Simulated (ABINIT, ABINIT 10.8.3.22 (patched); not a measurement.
# MgS (Niningerite): changed settings of a GW run in ABINIT

A base run on MgS (Niningerite), then changed inputs.

Calculated with ABINIT 10.8.3.22 (patched build); PBE and many-body steps on it, plane waves.

## 1. Set-up

It takes space group Fm-3m (No. 225, cubic). Conventional cell: a = 5.203 Å, b = 5.203 Å, c = 5.203 Å, α = 90.00°, β = 90.00°, γ = 90.00°. Nearest to Mg lie 6 S at 2.60 Å. Nearest to S lie 6 Mg at 2.60 Å. Farther neighbours and most contacts between anions are not listed.

The cell and positions come from the Crystallography Open Database and are kept as given unless a step says otherwise.

## 2. Screening, 4×4×4 mesh, 56 bands, screening to 152.4 eV

This step: ABINIT 10.8.3.22 (patched build); RPA screening on PBE, plane waves, norm-conserving pseudopotentials.

The RPA dielectric matrix is built and inverted for each q.

run.abi reads:

```
acell 3*1.0 Angstrom
rprim 
  0.000000000000 2.601650000000 2.601650000000
  2.601650000000 0.000000000000 2.601650000000
  2.601650000000 2.601650000000 0.000000000000
ntypat 2
znucl 12 16
natom 2
typat 1 2
xred 
  0.000000000000 0.000000000000 0.000000000000
  0.500000000000 0.500000000000 0.500000000000
pp_dirpath "pseudos"
pseudos "Mg.upf, S.upf"
ecut 38
ngkpt 4 4 4
nshiftk 1
shiftk 0 0 0
kptopt 1
chksymbreak 0
istwfk *1
occopt 1
irdwfk 1
optdriver 3
nband 56
ecuteps 5.6
inclvkb 2
awtr 1
symchi 1
indata_prefix "in"
outdata_prefix "out"
tmpdata_prefix "tmp"
```

Started as:

```
$ abinit run.abi > log
```

Output:

```text
.Version 10.8.3.22 of ABINIT. v10.8.2 released Aug 2026.

 Symmetries : space group Fm -3 m (#225); Bravais cF (face-center cubic)
[... echo of the input left out ...]
== DATASET  1 ==================================================================
-   mpi_nproc: 1, omp_nthreads: -1 (-1 if OMP is not activated)

--- !DatasetInfo
iteration_state: {dtset: 1, }
dimensions: {natom: 2, nkpt: 8, mband: 56, nsppol: 1, nspinor: 1, nspden: 1, mpw: 2698, }
cutoff_energies: {ecut:  38.0, pawecutdg:  -1.0, }
electrons: {nelect:   1.60000000E+01, charge:   0.00000000E+00, occopt:   1.00000000E+00, tsmear:   1.00000000E-02, }

 SCREENING: Calculation of the susceptibility and dielectric matrices

 Based on a program developped by R.W. Godby, V. Olevano, G. Onida, and L. Reining.
 Incorporated in ABINIT by V. Olevano, G.-M. Rignanese, and M. Torrent.
.Using double precision arithmetic ; gwpc =  8

[... cell and pseudopotentials left out ...]
--------------------------------------------------------------------------------

 ==== K-mesh for the wavefunctions ====
 Number of points in the irreducible wedge :     8
[... list of points left out ...]
 Together with 48 symmetry operations and time-reversal symmetry
 yields    64 points in the full Brillouin Zone.

 ==== Q-mesh for the screening function ====
 Number of points in the irreducible wedge :     8
[... list of points left out ...]
 Together with 48 symmetry operations and time-reversal symmetry
 yields    64 points in the full Brillouin Zone.

 setmesh: FFT mesh size selected  =    27x   27x   27
          total number of points  =        19683

 vcoul_init : cutoff-mode = AUXILIARY_FUNCTION
 q-points for optical limit:   1
     1)      0.000010    0.000020    0.000030

- screening: taking advantage of time-reversal symmetry
- Maximum band index for partially occupied states nbvw = 8
- Remaining bands to be divided among processors   nbcw = 48
- Number of bands treated by each node ~48

 Number of electrons calculated from density =   16.0000; Expected =   16.0000
 average of density, n =  0.067320
 r_s =    1.5249
 omega_plasma =   25.0282 [eV]

 calculating chi0 at frequencies [eV] :
  1    0.000000E+00    0.000000E+00
  2    0.000000E+00    2.502816E+01

--------------------------------------------------------------------------------
  q-point number  1        q = ( 0.000000, 0.000000, 0.000000) [r.l.u.]
--------------------------------------------------------------------------------
[... chi0 elements left out ...]
 For q-point:  0.000010 0.000020 0.000030
  dielectric constant =   6.0853
  dielectric constant without local fields =   7.0375

  Average fulfillment of the sum rule on Im[epsilon] for q-point    1 :     51.26  [%]
[... wings left out ...]
  q-point number  2        q = ( 0.250000, 0.000000, 0.000000) [r.l.u.]
--------------------------------------------------------------------------------
[... chi0 elements left out ...]
  Average fulfillment of the sum rule on Im[epsilon] for q-point    2 :     61.08  [%]

 [... 6 further q-points ...]
```

The job ended after 25 s (1 MPI rank of Arm Neoverse V1, shared host; peak memory 0.22 GiB).

Numbers from this step:

```
ε∞ with local fields, on this mesh, along the program's q direction : 6.085
the same without local fields                                       : 7.037
plasma frequency                                                    : 25.03 eV
plane waves in the screening matrix                                 : 169
```

Local fields lower ε∞ by 14 %. On a Γ-centred mesh this coarse the value itself is usually too large, while a short band sum pulls it down.

## 3. Base

The self-energy is evaluated for the states that the input lists, and the levels follow from it, in one-shot runs by the linearised quasiparticle equation.

This step: G0W0 on PBE, plane waves, norm-conserving pseudopotentials.

Edit run.abi of step 2 so:

```diff
@@ -23,8 +23,17 @@
 irdwfk 1
-optdriver 3
+optdriver 4
 nband 56
+gwcalctyp 0
+ecutsigx 38
+symsigma 1
+nkptgw 2
+kptgw 
+  0.0000000000 0.0000000000 0.0000000000
+  0.5000000000 0.5000000000 0.0000000000
+bdgw 
+  6 12
+  7 10
 ecuteps 5.6
-inclvkb 2
-awtr 1
-symchi 1
+irdscr 1
+ppmodel 1
 indata_prefix "in"
```

Started as:

```
$ abinit run.abi > log
```

Output:

```text
.Version 10.8.3.22 of ABINIT. v10.8.2 released Aug 2026.

 Symmetries : space group Fm -3 m (#225); Bravais cF (face-center cubic)
[... echo of the input left out ...]
== DATASET  1 ==================================================================
-   mpi_nproc: 1, omp_nthreads: -1 (-1 if OMP is not activated)

--- !DatasetInfo
iteration_state: {dtset: 1, }
dimensions: {natom: 2, nkpt: 8, mband: 56, nsppol: 1, nspinor: 1, nspden: 1, mpw: 2698, }
cutoff_energies: {ecut:  38.0, pawecutdg:  -1.0, }
electrons: {nelect:   1.60000000E+01, charge:   0.00000000E+00, occopt:   1.00000000E+00, tsmear:   1.00000000E-02, }

 SIGMA: Calculation of the GW corrections

 Based on a program developped by R.W. Godby, V. Olevano, G. Onida, and L. Reining.
 Incorporated in ABINIT by V. Olevano, G.-M. Rignanese, and M. Torrent.
.Using double precision arithmetic ; gwpc =  8

[... cell and pseudopotentials left out ...]
--------------------------------------------------------------------------------

 ==== K-mesh for the wavefunctions ====
 Number of points in the irreducible wedge :     8
[... list of points left out ...]
 Together with 48 symmetry operations and time-reversal symmetry
 yields    64 points in the full Brillouin Zone.

 ==== Q-mesh for screening function ====
 Number of points in the irreducible wedge :     8
[... list of points left out ...]
 Together with 48 symmetry operations and time-reversal symmetry
 yields    64 points in the full Brillouin Zone.

 vcoul_init : cutoff-mode = AUXILIARY_FUNCTION
 q-points for optical limit:   1
     1)      0.000010    0.000020    0.000030
 setmesh: FFT mesh size selected  =    40x   40x   40
          total number of points  =        64000

 Number of electrons calculated from density =   16.0000; Expected =   16.0000
 average of density, n =  0.067320
 r_s =    1.5249
 omega_plasma =   25.0282 [eV]

 === KS Band Gaps ===
  >>>> For spin  1
   Minimum direct gap =   3.7112 [eV], located at k-point      :   0.0000  0.0000  0.0000
   Fundamental gap    =   2.7828 [eV], Top of valence bands at :   0.0000  0.0000  0.0000
                                       Bottom of conduction at :   0.5000  0.5000  0.0000
 SIGMA fundamental parameters:
 PLASMON POLE MODEL  1
 number of plane-waves for SigmaX                 2685
 number of plane-waves for SigmaC and W            169
 number of plane-waves for wavefunctions          2685
 number of bands                                    56
 number of independent spin polarizations            1
 number of spinorial components                      1
 number of k-points in IBZ                           8
 number of q-points in IBZ                           8
 number of symmetry operations                      48
 number of k-points in BZ                           64
 number of q-points in BZ                           64
 number of frequencies for dSigma/dE                 9
 frequency step for dSigma/dE [eV]                0.25
 number of omega for Sigma on real axis              0
 max omega for Sigma on real axis  [eV]           0.00
 zcut for avoiding poles [eV]                     0.10

 EPSILON^-1 parameters (SCR file):
 dimension of the eps^-1 matrix on file            169
 dimension of the eps^-1 matrix used               169
 number of plane-waves for wavefunctions          2685
 number of bands                                    56
 number of q-points in IBZ                           8
 number of frequencies                               2
 number of real frequencies                          1
 number of imag frequencies                          1

 matrix elements of self-energy operator (all in [eV])

 Perturbative Calculation

--- !SelfEnergy_ee
iteration_state: {dtset: 1, }
kpoint     : [   0.000,    0.000,    0.000, ]
spin       : 1
KS_gap     :    3.711
QP_gap     :    5.137
Delta_QP_KS:    1.426
data: !SigmaeeData |
     Band     E0 <VxcDFT>   SigX SigC(E0)      Z dSigC/dE  Sig(E)    E-E0       E
        6   4.279 -13.386 -16.440   2.000   0.785  -0.274 -14.214  -0.828   3.452
        7   4.279 -13.386 -16.440   2.000   0.785  -0.274 -14.214  -0.828   3.452
        8   4.279 -13.386 -16.440   2.000   0.785  -0.274 -14.214  -0.828   3.452
        9   7.991 -10.980  -6.301  -3.941   0.811  -0.233 -10.382   0.598   8.589
       10  12.231  -9.541  -4.457  -4.165   0.813  -0.230  -8.794   0.747  12.977
       11  12.231  -9.541  -4.457  -4.165   0.813  -0.230  -8.794   0.747  12.977
       12  12.231  -9.541  -4.457  -4.165   0.813  -0.230  -8.794   0.747  12.977

--- !SelfEnergy_ee
iteration_state: {dtset: 1, }
kpoint     : [   0.500,    0.500,    0.000, ]
spin       : 1
KS_gap     :    4.460
QP_gap     :    6.058
Delta_QP_KS:    1.598
data: !SigmaeeData |
     Band     E0 <VxcDFT>   SigX SigC(E0)      Z dSigC/dE  Sig(E)    E-E0       E
        7   2.602 -12.484 -16.090   2.368   0.781  -0.280 -13.452  -0.968   1.634
        8   2.602 -12.484 -16.090   2.368   0.781  -0.280 -13.452  -0.968   1.634
        9   7.062 -10.394  -6.090  -3.535   0.820  -0.220  -9.764   0.630   7.692
       10   8.689  -8.665  -4.411  -3.661   0.823  -0.214  -8.177   0.488   9.177

== END DATASET(S) ==============================================================
================================================================================

 -outvars: echo values of variables after computation  --------
           etotal      0.0000000000E+00
            nband          56
             nkpt           8
          spgroup         225
 [... the other variables as echoed above ...]

 Calculation completed.
```

The job ended after 12 s (1 MPI rank; peak memory 0.24 GiB).

Numbers from this step:

* G0W0 gap on the points computed: 4.24 eV
* starting gap on the mesh: 2.783 eV
* k of the valence top: 0, 0, 0
* k of the conduction bottom: 0.5, 0.5, 0
* Z at the valence top: 0.785
* Z at the conduction bottom: 0.82
* least direct G0W0 gap on the computed points: 5.137 eV

The gap on the mesh goes from 2.78 eV to 4.24 eV, a correction of +1.46 eV.

## 4. Coulomb singularity

Edit run.abi of step 3 so:

```diff
@@ -38,2 +38,3 @@
 ppmodel 1
+gw_icutcoul 0
 indata_prefix "in"
```

Started as:

```
$ abinit run.abi > log
```

Output:

```text
.Version 10.8.3.22 of ABINIT. v10.8.2 released Aug 2026.

 Symmetries : space group Fm -3 m (#225); Bravais cF (face-center cubic)
[... echo of the input left out ...]
== DATASET  1 ==================================================================
-   mpi_nproc: 1, omp_nthreads: -1 (-1 if OMP is not activated)

--- !DatasetInfo
iteration_state: {dtset: 1, }
dimensions: {natom: 2, nkpt: 8, mband: 56, nsppol: 1, nspinor: 1, nspden: 1, mpw: 2698, }
cutoff_energies: {ecut:  38.0, pawecutdg:  -1.0, }
electrons: {nelect:   1.60000000E+01, charge:   0.00000000E+00, occopt:   1.00000000E+00, tsmear:   1.00000000E-02, }

 SIGMA: Calculation of the GW corrections

 Based on a program developped by R.W. Godby, V. Olevano, G. Onida, and L. Reining.
 Incorporated in ABINIT by V. Olevano, G.-M. Rignanese, and M. Torrent.
.Using double precision arithmetic ; gwpc =  8

[... cell and pseudopotentials left out ...]
--------------------------------------------------------------------------------

 ==== K-mesh for the wavefunctions ====
 Number of points in the irreducible wedge :     8
[... list of points left out ...]
 Together with 48 symmetry operations and time-reversal symmetry
 yields    64 points in the full Brillouin Zone.

 ==== Q-mesh for screening function ====
 Number of points in the irreducible wedge :     8
[... list of points left out ...]
 Together with 48 symmetry operations and time-reversal symmetry
 yields    64 points in the full Brillouin Zone.

 === Spherical cutoff ===

  Cutoff radius .........    15.3705 [Bohr]
  Volume of the sphere ..   15210.84 [Bohr^3]
 q-points for optical limit:   1
     1)      0.000010    0.000020    0.000030
 setmesh: FFT mesh size selected  =    40x   40x   40
          total number of points  =        64000

[...]
number of omega for Sigma on real axis              0
 max omega for Sigma on real axis  [eV]           0.00
 zcut for avoiding poles [eV]                     0.10

 EPSILON^-1 parameters (SCR file):
 dimension of the eps^-1 matrix on file            169
 dimension of the eps^-1 matrix used               169
 number of plane-waves for wavefunctions          2685
 number of bands                                    56
 number of q-points in IBZ                           8
 number of frequencies                               2
 number of real frequencies                          1
 number of imag frequencies                          1

 matrix elements of self-energy operator (all in [eV])

 Perturbative Calculation

--- !SelfEnergy_ee
iteration_state: {dtset: 1, }
kpoint     : [   0.000,    0.000,    0.000, ]
spin       : 1
KS_gap     :    3.711
QP_gap     :    5.066
Delta_QP_KS:    1.355
data: !SigmaeeData |
     Band     E0 <VxcDFT>   SigX SigC(E0)      Z dSigC/dE  Sig(E)    E-E0       E
        6   4.279 -13.386 -16.509   2.080   0.790  -0.265 -14.211  -0.825   3.454
        7   4.279 -13.386 -16.509   2.080   0.790  -0.265 -14.211  -0.825   3.454
        8   4.279 -13.386 -16.509   2.080   0.790  -0.265 -14.211  -0.825   3.454
[...]
--- !SelfEnergy_ee
iteration_state: {dtset: 1, }
kpoint     : [   0.500,    0.500,    0.000, ]
spin       : 1
KS_gap     :    4.460
QP_gap     :    5.988
Delta_QP_KS:    1.528
data: !SigmaeeData |
     Band     E0 <VxcDFT>   SigX SigC(E0)      Z dSigC/dE  Sig(E)    E-E0       E
[...]
9   7.062 -10.394  -6.140  -3.612   0.819  -0.220  -9.868   0.526   7.588
       10   8.689  -8.665  -4.442  -3.753   0.823  -0.215  -8.278   0.387   9.076

== END DATASET(S) ==============================================================
================================================================================

 -outvars: echo values of variables after computation  --------
           etotal      0.0000000000E+00
            nband          56
             nkpt           8
          spgroup         225
 [... the other variables as echoed above ...]

 Calculation completed.
```

Wall time 11 s (1 MPI rank); peak memory 0.24 GiB.

This step gave:

```yaml
g0w0_gap_on_the_points_computed: 4.134 eV
starting_gap_on_the_mesh: 2.783 eV
k_of_the_valence_top: 0, 0, 0
k_of_the_conduction_bottom: 0.5, 0.5, 0
z_at_the_valence_top: 0.79
z_at_the_conduction_bottom: 0.819
least_direct_g0w0_gap_on_the_computed_points: 5.066 eV
```

Against G0W0 in ABINIT (4×4×4 mesh, 56 bands, screening to 152.4 eV, Godby-Needs plasmon pole), the gap moves by −0.106 eV.

## 5. Side by side

Times are wall times on 1 MPI rank of Arm Neoverse V1, shared host, good to a factor of about two. A run's time includes the screening step that it read.

| run | mesh | bands | screening cutoff (eV) | DFT gap (eV) | gap on the mesh (eV) | direct (eV) | ε∞ used | time |
| --- | --- | --- | --- | --- | --- | --- | --- | --- |
| base | 4×4×4 | 56 | 152.4 | 2.783 | 4.240 | 5.137 | 6.09 | 36 s |
| Coulomb singularity | 4×4×4 | 56 | 152.4 | 2.783 | 4.134 | 5.066 | 6.09 | 36 s |

## 6. Summary of results

| Item | Value |
| --- | --- |
| base | 4.240 eV |
| Coulomb singularity | 4.134 eV |
| known limits | not at the basis limit; coarse k mesh |

**Reading.** Coulomb singularity: −0.106 eV against base (keys changed: gw_icutcoul). Bands and cutoff are finite, so the gap is not at the basis limit. The miss can reach some tenths of an eV and take either sign; the mesh is an error of its own. In the G0W0 runs levels were corrected at 2 k points alone, so a gap called «on the mesh» is the least over those, and an edge elsewhere would be missed. The 4×4×4 mesh is coarse for this cell, which bears on the long-range parts of exchange and screening.

[Paths, hosts, dates, memory and timing lines, banners, echoed tables and standing remarks are left out of the program output.]

[Logs are printed without paths, hosts, clocks, repeated set-up lines and the standing remarks that a program may print on its own settings, such as how far it seeks lower states.]

[Runs of the session that timed out or met a known fault of the program may be left out.]

[Hosts, paths, dates, database ids (printed as entryN), source tags and the programs' standing remarks are cut or masked in the printed files.]

[G0W0 gaps are taken among the corrected bands and points alone; a level outside them can change the order at an edge.]

[Where the unnamed code stands beside ABINIT at settings called matched, ABINIT's density can come from a denser mesh and the files from another edition; pairs whose starting gaps differed by over 0.03 eV were left out, so agreement reads better than it is.]
